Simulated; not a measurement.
# GdSi2Rh3: which magnetic order is lowest, part 2 of 2

Does GdSi2Rh3 prefer parallel or opposed moments?

Plane-wave spin-polarised DFT; first run at PBEsol with U = 6 eV on Gd f; each input names its own settings.

So far, largest site moment (μB): step 2 (run 1 (ferro +)) 7.08; step 3 (run 2 (antiferro q=(0,1/2,1/2) +−)) 7.07.

### 4. Start 3: antiferro q=(0,1/2,0) +−

Level of this step: PBEsol with U = 6 eV on Gd f; plane-wave spin-polarised DFT, collinear, default PAW files, self-consistent single point.

The density is converged from the given moments; the state reached depends on that start.

This order needs a doubled cell of 12 atoms.

This run holds the same structure in another cell (c 6.611 → 3.649 Å, α 33.5 → 90.0°, β 114.6 → 90.0°).

The input, input.yaml:

```yaml
crystal:
  lattice:
    - [5.5129947586, 0.0, 0.0]
    - [-5.5129947586, 9.5487870238, 0.0]
    - [0.0, 0.0, 3.6489340221]
  atoms:
    - { symbol: Gd, position: [0.0, 0.0, 0.0], spin: 7.0 }
    - { symbol: Gd, position: [0.0, 0.5, 0.0], spin: -7.0 }
    - { symbol: Si, position: [0.66666667, 0.166666665, 0.0] }
    - { symbol: Si, position: [0.66666667, 0.666666665, 0.0] }
    - { symbol: Si, position: [0.33333333, 0.333333335, 0.0] }
    - { symbol: Si, position: [0.33333333, 0.833333335, 0.0] }
    - { symbol: Rh, position: [0.5, 0.0, 0.5] }
    - { symbol: Rh, position: [0.5, 0.5, 0.5] }
    - { symbol: Rh, position: [0.0, 0.25, 0.5] }
    - { symbol: Rh, position: [0.0, 0.75, 0.5] }
    - { symbol: Rh, position: [0.5, 0.25, 0.5] }
    - { symbol: Rh, position: [0.5, 0.75, 0.5] }
magnetization:
  spin_polarized: true
kpoints:
  mp_grid: { grid: [8, 4, 10] }
hamiltonian:
  xc: pbesol
  hubbard: { sites: [{ species: Gd, l: f, u_eff: 6.0 }] }
scf:
  occupations: { method: fermi_dirac, width: 0.05 }
  lower_state_search: "off"
checkpoint:
  write: ground.run
  compress: false
  write_wavefunctions: false
  write_every: 100000
```

The run is started by

```console
> dft run input.yaml --threads 4 --pin off --max-ram 8192MiB --backend cpu --events-out ev --progress --plain --runs-dir out
```

Numbers of over 12 decimals in the logs are rounded to 6 here.

The program printed:

```text
[...]
Crystal: 12 atoms, lattice volume = 192.089 Å³
Basis set: ecut = 420 eV, 3713 PW (Γ)
Bands: 101, of which v1, the nominal top of the filled ones, is band 77 counted from 1 (76 counted from 0)
Symmetry: 8 space group operations
[...]
k-points: 78 of 320
[...]
Starting moments: Σ|m| = 14 μB on 2 of 12 sites
[...]
Free energy (F): -58986.759449 eV
[...]
Internal energy: -58986.735690 eV  (E = F + TS)
E sigma→0 (E₀):  -58986.747570 eV
Entropy (-TS):   -0.023759 eV (-1.980 meV/atom)
Fermi energy:    17.011786 eV
[...]
Occupation matrices written to <dir>
[key lines of the parts left out:]
SCF converged after 13 iterations
Magnetization: 0.0000 μB (77.0000 up, 77.0000 down)
```

Wall time 57 s (4 threads of Arm Neoverse V2, shared host); peak memory 2.7 GiB.

Site moment by atom:

| atom | site moment (μB) |
| --- | --- |
| Gd1 | 7.07 |
| Gd2 | -7.07 |
| Si3 | 0.00 |
| Si4 | 0.00 |
| Si5 | 0.00 |
| Si6 | 0.00 |
| Rh7 | -0.02 |
| Rh8 | 0.02 |
| Rh9 | 0.00 |
| Rh10 | 0.00 |
| Rh11 | 0.00 |
| Rh12 | 0.00 |

The run ends antiferromagnetic, with moments up to 7.07 μB, 0.379 meV an atom above the first run in free energy.

### 5. Order 4, typed as antiferro q=(0,0,1/2) +−

A self-consistent run from these starting moments shows which magnetic state they lead to.

The cell is doubled to 12 atoms to hold this order.

This run holds the same structure in another cell (b 11.026 → 5.513 Å, c 3.649 → 7.298 Å).

input.yaml, the sections that differ from step 4:

```yaml
crystal:
  lattice:
    - [5.5129947586, 0.0, 0.0]
    - [-2.7564973793, 4.7743935119, 0.0]
    - [0.0, 0.0, 7.2978680442]
  atoms:
    - { symbol: Gd, position: [0.0, 0.0, 0.0], spin: 7.0 }
    - { symbol: Gd, position: [0.0, 0.0, 0.5], spin: -7.0 }
    - { symbol: Si, position: [0.66666667, 0.33333333, 0.0] }
    - { symbol: Si, position: [0.66666667, 0.33333333, 0.5] }
    - { symbol: Si, position: [0.33333333, 0.66666667, 0.0] }
    - { symbol: Si, position: [0.33333333, 0.66666667, 0.5] }
    - { symbol: Rh, position: [0.5, 0.0, 0.25] }
    - { symbol: Rh, position: [0.5, 0.0, 0.75] }
    - { symbol: Rh, position: [0.0, 0.5, 0.25] }
    - { symbol: Rh, position: [0.0, 0.5, 0.75] }
    - { symbol: Rh, position: [0.5, 0.5, 0.25] }
    - { symbol: Rh, position: [0.5, 0.5, 0.75] }
kpoints:
  mp_grid: { grid: [8, 8, 5] }
# magnetization, hamiltonian, scf, checkpoint: as in step 4
```

The program printed:

```text
[...]
Crystal: 12 atoms, lattice volume = 192.089 Å³
Basis set: ecut = 420 eV, 3715 PW (Γ)
Bands: 101, of which v1, the nominal top of the filled ones, is band 77 counted from 1 (76 counted from 0)
Symmetry: 24 space group operations
[...]
k-points: 30 of 320
[...]
Starting moments: Σ|m| = 14 μB on 2 of 12 sites
[...]
Free energy (F): -58986.756524 eV
[...]
Internal energy: -58986.732850 eV  (E = F + TS)
E sigma→0 (E₀):  -58986.744687 eV
Entropy (-TS):   -0.023674 eV (-1.973 meV/atom)
Fermi energy:    17.012915 eV
[...]
Occupation matrices written to <dir>
[key lines of the parts left out:]
SCF converged after 13 iterations
Magnetization: 0.0000 μB (77.0000 up, 77.0000 down)
```

Elapsed: 11 s, on 4 threads; peak memory 1.4 GiB.

The run ends antiferromagnetic, with moments up to 7.07 μB, 0.623 meV an atom above the first run in free energy.

### 6. Energies of the orders

Lowest of the starts tried; no proof of the ground state. Ranking, by row:

| typed order | final state | order kept | energy over the lowest (meV an atom) | energy (meV a magnetic atom) | largest moment (μB) | net moment (μB a cell) | atoms |
| --- | --- | --- | --- | --- | --- | --- | --- |
| antiferro q=(0,1/2,1/2) +- | antiferromagnetic | yes | 0 | 0 | 7.072 | 0 | 12 |
| ferro + | ferromagnetic | yes | 0.388 | 2.33 | 7.077 | 7.065 | 6 |
| antiferro q=(0,1/2,0) +- | antiferromagnetic | yes | 0.768 | 4.606 | 7.069 | 0 | 12 |
| antiferro q=(0,0,1/2) +- | antiferromagnetic | yes | 1.012 | 6.069 | 7.066 | 0 | 12 |

### 7. What came out

| Quantity | Value |
| --- | --- |
| lowest state found | antiferromagnetic (typed antiferro q=(0,1/2,1/2) +−) |
| largest site moment in that state | 7.07 μB |
| net moment a cell in that state | 0 μB |
| next state | ferromagnetic, 2.33 meV a magnetic atom higher |

In words: Of the runs that finished, the antiferromagnetic state from the start «antiferro q=(0,1/2,1/2) +−» lies lowest, with moments up to 7.07 μB, 2.3 meV a magnetic atom below the next, a ferromagnetic state. The moments on Gd change by no more than 1 % between the orders, so they keep their size. These are free energies at a smearing of 0.05 eV; extrapolated to zero width the step to the next state is 3.27 meV a magnetic atom.

Caveats: The k meshes of the cells are not all equivalent, which blurs small differences. Only free energies at a smearing of 0.05 eV are compared; with states at the Fermi level the differences shift at zero width. Only 4 distinct end states were reached, which is no proof of the ground state: further patterns and wavevectors are not in the ranking. The cell is a computed entry of a database, at its computed volume; whether it is the phase that this substance takes at low temperature was not checked, so the results belong to this structure alone. The program's own search for lower states was off in the run that this rests on. The 4f shell is half filled, so it carries no orbital moment to first order.

[Logs and program files are shortened in this print: banners, set-up blocks, solver, clock and traceback lines can be left out without a mark of their own.]

[Logs are printed without paths, hosts, clocks, repeated set-up lines and the standing remarks that a program may print on its own settings, such as how far it seeks lower states.]

[Hosts, paths, dates, database ids (printed as entryN), source tags and the programs' standing remarks are cut or masked in the printed files.]

[Where a cell is said to come from a database of computed structures, the database is the Materials Project.]
